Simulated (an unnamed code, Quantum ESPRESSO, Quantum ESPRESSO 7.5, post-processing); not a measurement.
## Pd(100), 5 layers: capacitance across a vacuum gap

Wanted: the capacitance of Pd(100), 5 layers by the effective screening medium.

Program: Quantum ESPRESSO 7.5. Level of theory: plane-wave DFT, PBE, GBRV ultrasoft pseudopotentials (geometry by the unnamed code with PAW datasets; geometry under PBE). Results are calculated unless marked as measured.

The experiments to compare with:

For Pd (clean (100) face), “Anisotropic work function of elemental crystals” (2019, arxiv:1902.07811) quotes earlier work: work function (clean (100) face) 5.48 eV.

Most raw output is cut from this account.

## Step 1: The structure

The cell holds 5 atoms: 5 Pd. Cell: a = 2.751 Å, b = 2.751 Å, c = 22.780 Å, α = 90.0°, β = 90.0°, γ = 90.0°. It derives from Pd. Vacuum lies along c.

## Step 2: Geometry from the unnamed code

A relaxation in the unnamed code fixes the structure of this slab for the runs on it.

input.yaml reads:

```yaml
crystal:
  lattice:
    - [2.7506453788, 0.0, 0.0]
    - [0.0, 2.7506453788, 0.0]
    - [0.0, 0.0, 22.78]
  atoms:
    - { symbol: Pd, position: [0.0, 0.0, 0.3292361721] }
    - { symbol: Pd, position: [0.5, 0.5, 0.414618086] }
    - { symbol: Pd, position: [0.0, 0.0, 0.5] }
    - { symbol: Pd, position: [0.5, 0.5, 0.585381914] }
    - { symbol: Pd, position: [0.0, 0.0, 0.6707638279] }
kpoints:
  mp_grid: { grid: [10, 10, 1] }
hamiltonian:
  xc: pbe
scf:
  occupations: { method: fermi_dirac, width: 0.1 }
  convergence: { dr2_threshold: 1.0e-08 }
efield:
  axis: 3
  dipole_correction: true
  ramp_position: 0.97
  ramp_width: 0.04
relax:
  f_tol: 0.01
  constraints: [{ sites: [0, 1, 2] }]
output:
  write_potential: true
  write_density: true
  volumetric_format: npy
```

Command:

```
$ dft run input.yaml --threads 4 --pin off --max-ram 8192MiB --backend cpu --events-out ev --progress --plain --runs-dir out
```

Elapsed: 14 s, on 4 threads of Arm Neoverse V2, shared host; peak memory 0.61 GiB; 54 s of CPU time.

The steps of the relaxation:

| step | energy less that of the first step (eV) | largest force component (eV/Å) |
| --- | --- | --- |
| 1 | 0.0000 | 0.2186 |
| 2 | -0.0138 | 0.0737 |
| 3 | -0.0151 | 0.0023 |

Forces are held to the 8 operations that the run works with; a distortion that breaks them can't arise in this run.

The atoms that moved most (Å):

| atom | dx | dy | dz | length |
| --- | --- | --- | --- | --- |
| Pd5 | 0.000 | 0.000 | 0.106 | 0.106 |
| Pd4 | 0.000 | 0.000 | 0.065 | 0.065 |

The relaxation lowers the energy by 3 meV an atom. Held were the atoms numbered 1, 2 and 3; the forces quoted are those on the free ones.

This step gave:

| Quantity | Value |
| --- | --- |
| free energy | -34862.9723 eV |
| energy at zero smearing | -34862.8180 eV |
| smearing term TS | 0.3086 eV |
| Fermi energy | 5.586 eV |
| symmetry operations | 8 |
| work function of the upper face | 5.085 eV |
| work function of the lower face | 5.071 eV |
| dipole along the normal | -5.76e-4 e·Å |

## Step 3: SCF with pw.x: charge -0.0227 e

ESM with bc3 puts vacuum below and a metal electrode at the cell's upper end, z = c/2, which holds the counter charge and sets the zero of potential. tot_charge counts missing electrons, so a negative value adds electrons. The energies and forces that the log prints for charged cells are not used here.

Level of this step: plane-wave DFT, PBE, GBRV ultrasoft pseudopotentials (Quantum ESPRESSO 7.5).

q0.in reads:

```
&control
  prefix = 'q0'
  outdir = './out'
  pseudo_dir = './pseudo'
  calculation = 'scf'
  tprnfor = .true.
/
&system
  ibrav = 0
  nat = 5
  ntyp = 1
  ecutwfc = 40
  ecutrho = 200
  occupations = 'smearing'
  smearing = 'mv'
  degauss = 0.02
  assume_isolated = 'esm'
  esm_bc = 'bc3'
  tot_charge = -0.0227
/
&electrons
  conv_thr = 1e-08
  mixing_beta = 0.4
  electron_maxstep = 120
  mixing_mode = 'local-TF'
/
ATOMIC_SPECIES
  Pd  106.4200  pd_pbe_v1.4.uspp.F.UPF
CELL_PARAMETERS angstrom
  2.75064537880000 0.00000000000000 0.00000000000000
  0.00000000000000 2.75064537880000 0.00000000000000
  0.00000000000000 0.00000000000000 22.78000000000000
ATOMIC_POSITIONS crystal
  Pd  0.000000000000 0.000000000000 -0.107237315219
  Pd  0.500000000000 0.500000000000 -0.021855401319
  Pd  0.000000000000 0.000000000000 0.063526512681
  Pd  0.500000000000 0.500000000000 0.151782002955
  Pd  0.000000000000 0.000000000000 0.238931784051
K_POINTS automatic
  10 10 1 0 0 0
```

Command:

```
$ OMP_NUM_THREADS=1 mpirun -n 4 pw.x -nk 4 -in q0.in > q0.out
```

Numbers from this step:

| Quantity | Value |
| --- | --- |
| Fermi energy | -2.757 eV |
| vacuum line at the lower end of the cell, over the Fermi level | 5.107 eV |
| slope of the potential above | -0.5409 eV/Å |
| vacuum line at the upper end of the cell, over the Fermi level | 2.758 eV |

Electrostatic potential energy of an electron; zero at the Fermi level. Table of potential energy, planar mean by z:

z (Å), potential energy, planar mean (eV) and a bar from the least value:
```
    -11.0       5.11 ##############################
    -10.5       5.11 ##############################
    -10.0       5.11 ##############################
     -9.5       5.11 ##############################
     -9.0       5.11 ##############################
     -8.5       5.11 ##############################
     -8.0       5.11 ##############################
     -7.5       5.11 ##############################
     -7.0       5.11 ##############################
     -6.5       5.11 ##############################
     -6.0       5.10 ##############################
     -5.5       5.09 ##############################
     -5.0       5.06 ##############################
     -4.5       4.92 ##############################
     -4.0       4.40 #############################
     -3.5       2.26 ########################
     -3.0      -4.68 ##########
     -2.5      -9.59 
     -2.0      -6.45 #######
     -1.5      -1.41 #################
     -1.0      -6.07 #######
     -0.5      -9.73 
      0.0      -6.18 #######
      0.5      -1.70 ################
      1.0      -6.74 ######
      1.5      -9.74 
      2.0      -5.36 #########
      2.5      -0.94 ##################
      3.0      -6.46 #######
      3.5      -9.64 
      4.0      -5.43 #########
      4.5      -1.01 ##################
      5.0      -6.40 #######
      5.5      -9.52 
      6.0      -4.65 ##########
      6.5       2.32 ########################
      7.0       4.29 ############################
      7.5       4.62 #############################
      8.0       4.52 #############################
      8.5       4.30 ############################
      9.0       4.05 ############################
      9.5       3.78 ###########################
     10.0       3.51 ###########################
     10.5       3.24 ##########################
     11.0       2.97 ##########################
```

The run needed 38 iterations to bring the estimated error under 1e-08 Ry.

Inside the slab this potential holds the local part of the pseudopotentials, which can be repulsive at the nuclei; only its value in the vacuum has a meaning of its own.

Gauss's law asks for a slope of 180.95 q/A = -0.543 eV/Å in the gap; the run gives -0.541.

## Step 4: SCF with pw.x: charge -0.0113 e

The charge is stepped; where the run before has converged, its density is the start.

q1.in is the input of step 3 with these lines changed:

```diff
@@ -1,3 +1,3 @@
 &control
-  prefix = 'q0'
+  prefix = 'q1'
   outdir = './out'
@@ -18,3 +18,3 @@
   esm_bc = 'bc3'
-  tot_charge = -0.0227
+  tot_charge = -0.0113
 /
@@ -25,2 +25,3 @@
   mixing_mode = 'local-TF'
+  startingpot = 'file'
 /
```

Command:

```
$ cp -r out/q0.save out/q1.save
$ OMP_NUM_THREADS=1 mpirun -n 4 pw.x -nk 4 -in q1.in > q1.out
```

This step gave:

| Quantity | Value |
| --- | --- |
| Fermi energy | -3.937 eV |
| vacuum line at the lower end of the cell, over the Fermi level | 5.109 eV |
| slope of the potential above | -0.2692 eV/Å |
| vacuum line at the upper end of the cell, over the Fermi level | 3.937 eV |

The electrode's potential over the Fermi level goes from 2.758 to 3.937 eV, the far face's from 5.107 to 5.109 eV.

## Step 5: Self-consistent run

q2.in is the input of step 4 with these lines changed:

```diff
@@ -1,3 +1,3 @@
 &control
-  prefix = 'q1'
+  prefix = 'q2'
   outdir = './out'
@@ -18,3 +18,3 @@
   esm_bc = 'bc3'
-  tot_charge = -0.0113
+  tot_charge = 0.0
 /
```

Command:

```
$ cp -r out/q1.save out/q2.save
$ OMP_NUM_THREADS=1 mpirun -n 4 pw.x -nk 4 -in q2.in > q2.out
```

This step gave:

| Property | Result |
| --- | --- |
| Fermi energy | -5.123 eV |
| vacuum line at the lower end of the cell, over the Fermi level | 5.112 eV |
| slope of the potential above | 1.44e-4 eV/Å |
| vacuum line at the upper end of the cell, over the Fermi level | 5.123 eV |

The run needed 25 iterations to bring the estimated error under 1e-08 Ry.

The electrode's potential over the Fermi level goes from 3.937 to 5.123 eV, the far face's from 5.109 to 5.112 eV.

## Step 6: Self-consistent run: charge 0.0113 e

q3.in is the input of step 5 with these lines changed:

```diff
@@ -1,3 +1,3 @@
 &control
-  prefix = 'q2'
+  prefix = 'q3'
   outdir = './out'
@@ -18,3 +18,3 @@
   esm_bc = 'bc3'
-  tot_charge = 0.0
+  tot_charge = 0.0113
 /
```

Command:

```
$ cp -r out/q2.save out/q3.save
$ OMP_NUM_THREADS=1 mpirun -n 4 pw.x -nk 4 -in q3.in > q3.out
```

Numbers from this step:

* Fermi energy: -6.323 eV
* vacuum line at the lower end of the cell, over the Fermi level: 5.109 eV
* slope of the potential above: 0.2695 eV/Å
* vacuum line at the upper end of the cell, over the Fermi level: 6.323 eV

The electrode's potential over the Fermi level goes from 5.123 to 6.323 eV, the far face's from 5.112 to 5.109 eV.

## Step 7: SCF with pw.x: charge 0.0227 e

q4.in is the input of step 6 with these lines changed:

```diff
@@ -1,3 +1,3 @@
 &control
-  prefix = 'q3'
+  prefix = 'q4'
   outdir = './out'
@@ -18,3 +18,3 @@
   esm_bc = 'bc3'
-  tot_charge = 0.0113
+  tot_charge = 0.0227
 /
```

Command:

```
$ cp -r out/q3.save out/q4.save
$ OMP_NUM_THREADS=1 mpirun -n 4 pw.x -nk 4 -in q4.in > q4.out
```

Read from the output:

```
Fermi energy                                                   : -7.547 eV
vacuum line at the lower end of the cell, over the Fermi level : 5.108 eV
slope of the potential above                                   : 0.5413 eV/Å
vacuum line at the upper end of the cell, over the Fermi level : 7.546 eV
```

The electrode's potential over the Fermi level goes from 6.323 to 7.546 eV, the far face's from 5.109 to 5.108 eV.

## Step 8: Self-consistent run: charge 0.0454 e

q5.in is the input of step 7 with these lines changed:

```diff
@@ -1,3 +1,3 @@
 &control
-  prefix = 'q4'
+  prefix = 'q5'
   outdir = './out'
@@ -18,3 +18,3 @@
   esm_bc = 'bc3'
-  tot_charge = 0.0227
+  tot_charge = 0.0454
 /
```

Command:

```
$ cp -r out/q4.save out/q5.save
$ OMP_NUM_THREADS=1 mpirun -n 4 pw.x -nk 4 -in q5.in > q5.out
```

Numbers from this step:

| Item | Value |
| --- | --- |
| Fermi energy | -10.02 eV |
| vacuum line at the lower end of the cell, over the Fermi level | 5.113 eV |
| slope of the potential above | 1.083 eV/Å |
| vacuum line at the upper end of the cell, over the Fermi level | 10.02 eV |

The electrode's potential over the Fermi level goes from 7.546 to 10.016 eV, the far face's from 5.108 to 5.113 eV.

Gauss's law asks for a slope of 180.95 q/A = 1.086 eV/Å in the gap; the run gives 1.083.

Each curve counts from the Fermi level of its own run.

The potential energy (potential at -0.0227 e) oscillates, so the rows of the table below give means over windows of 1.99 Å about each position, cut where the curve ends. Its maxima inside the range that stand out by 2 % of the span (Å: eV): -1.5: -1.33, 0.5: -1.60, 2.5: -0.932, 4.4: -0.852, 7.5: 4.62. Its minima: -2.4: -9.62, -0.5: -9.76, 1.5: -9.81, 3.4: -9.69, 5.5: -9.63.

The runs together. Potential energy against z; means over each step:

| z (Å) | potential at -0.0227 e (eV) | potential at -0.0113 e (eV) | potential at 0 e (eV) | potential at 0.0113 e (eV) | potential at 0.0227 e (eV) | potential at 0.0454 e (eV) |
| --- | --- | --- | --- | --- | --- | --- |
| -10.40 | 5.11 | 5.11 | 5.11 | 5.11 | 5.11 | 5.11 |
| -8.41 | 5.11 | 5.11 | 5.11 | 5.11 | 5.11 | 5.11 |
| -6.42 | 5.10 | 5.11 | 5.11 | 5.11 | 5.10 | 5.11 |
| -4.43 | 4.48 | 4.49 | 4.49 | 4.49 | 4.48 | 4.49 |
| -2.44 | -5.32 | -5.32 | -5.32 | -5.32 | -5.33 | -5.33 |
| -0.45 | -5.88 | -5.88 | -5.87 | -5.88 | -5.88 | -5.88 |
| 1.54 | -5.79 | -5.79 | -5.79 | -5.80 | -5.80 | -5.80 |
| 3.54 | -5.65 | -5.65 | -5.64 | -5.64 | -5.64 | -5.64 |
| 5.53 | -5.07 | -5.07 | -5.07 | -5.07 | -5.07 | -5.07 |
| 7.52 | 4.28 | 4.46 | 4.64 | 4.83 | 5.02 | 5.44 |
| 9.51 | 3.78 | 4.44 | 5.12 | 5.81 | 6.52 | 7.97 |

## Step 9: Potential against charge, and the capacitance

This step gave:

| Item | Value |
| --- | --- |
| mean capacitance (straight-line fit) | 1.986 μF/cm² |
| effective gap ε₀/C | 4.458 Å |

The electrode's potential less the Fermi level by charge of the slab:

| charge of the slab (1e13 e/cm²) | electrode's potential less the Fermi level (eV) |
| --- | --- |
| -3.00 | 2.76 |
| -1.49 | 3.94 |
| 0.00 | 5.12 |
| 1.49 | 6.32 |
| 3.00 | 7.55 |
| 6.00 | 10.0 |

The differential capacitance by charge of the slab:

| charge of the slab (1e13 e/cm²) | differential capacitance (μF/cm²) |
| --- | --- |
| -2.25 | 2.05 |
| -0.75 | 2.02 |
| 0.75 | 1.99 |
| 2.25 | 1.97 |
| 4.50 | 1.95 |

## Step 10: Self-consistent run: constant Fermi level -4.5 eV

GC-SCF turns the question round: the Fermi level is set (gcscf_mu, against the electrode) and the charge is found.

mu0.in is the input of step 8 with these lines changed:

```diff
@@ -1,3 +1,3 @@
 &control
-  prefix = 'q5'
+  prefix = 'mu0'
   outdir = './out'
@@ -18,10 +18,14 @@
   esm_bc = 'bc3'
-  tot_charge = 0.0454
+  lgcscf = .true.
+  gcscf_mu = -4.5
+  gcscf_conv_thr = 0.001
 /
 &electrons
-  conv_thr = 1e-08
-  mixing_beta = 0.4
-  electron_maxstep = 120
-  mixing_mode = 'local-TF'
-  startingpot = 'file'
+  conv_thr = 1e-09
+  mixing_beta = 0.2
+  electron_maxstep = 160
+  mixing_mode = 'TF'
+  diagonalization = 'rmm-davidson'
+  diago_rmm_conv = .false.
+  diago_full_acc = .true.
 /
```

Command:

```
$ OMP_NUM_THREADS=1 mpirun -n 4 pw.x -nk 4 -in mu0.in > mu0.out
```

Numbers from this step:

- Fermi energy: -4.500 eV
- charge found by GC-SCF: -0.005932 e
- vacuum line at the lower end of the cell, over the Fermi level: 5.114 eV
- slope of the potential above: -0.1413 eV/Å
- vacuum line at the upper end of the cell, over the Fermi level: 4.500 eV

The potential energy, planar mean oscillates, so the rows of the table below give means over windows of 1.94 Å about each position, cut where the curve ends. Its maxima inside the range that stand out by 2 % of the span (Å: eV): -1.5: -1.33, 0.5: -1.59, 2.5: -0.928, 4.4: -0.843, 8.0: 4.93. Its minima: -2.4: -9.61, -0.5: -9.75, 1.5: -9.81, 3.4: -9.69, 5.5: -9.63.

Electrostatic potential energy of an electron; zero at the Fermi level. Potential energy, planar mean against z; means over each step:

z (Å), potential energy, planar mean (eV) and a bar from the least value:
```
   -10.42       5.11 ##############################
    -8.48       5.11 ##############################
    -6.54       5.11 ##############################
    -4.60       4.75 #############################
    -2.66      -4.96 ###
    -0.72      -5.94 
     1.22      -5.99 
     3.16      -5.69 #
     5.10      -5.51 #
     7.04       3.33 #########################
     8.98       4.83 #############################
    10.92       4.61 #############################
```

Gauss's law asks for a slope of 180.95 q/A = -0.142 eV/Å in the gap; the run gives -0.141.

## Step 11: Ground state: constant Fermi level -6.0 eV

mu1.in is the input of step 10 with these lines changed:

```diff
@@ -1,3 +1,3 @@
 &control
-  prefix = 'mu0'
+  prefix = 'mu1'
   outdir = './out'
@@ -19,3 +19,3 @@
   lgcscf = .true.
-  gcscf_mu = -4.5
+  gcscf_mu = -6.0
   gcscf_conv_thr = 0.001
```

Command:

```
$ OMP_NUM_THREADS=1 mpirun -n 4 pw.x -nk 4 -in mu1.in > mu1.out
```

Read from the output:

```
Fermi energy                                                   : -6.000 eV
charge found by GC-SCF                                         : 0.008301 e
vacuum line at the lower end of the cell, over the Fermi level : 5.100 eV
slope of the potential above                                   : 0.1980 eV/Å
vacuum line at the upper end of the cell, over the Fermi level : 6.000 eV
```

Gauss's law asks for a slope of 180.95 q/A = 0.199 eV/Å in the gap; the run gives 0.198.

[end of part 1 of 2]

[Logs are printed without paths, hosts, clocks, repeated set-up lines and the standing remarks that a program may print on its own settings, such as how far it seeks lower states.]

[Hosts, paths, dates, database ids (printed as entryN), source tags and the programs' standing remarks are cut or masked in the printed files.]

[Maps of the electrostatic potential energy from the unnamed code leave out the sawtooth potential of an applied field or a dipole correction, so their vacuum need not be flat; planar profiles and work functions include it.]
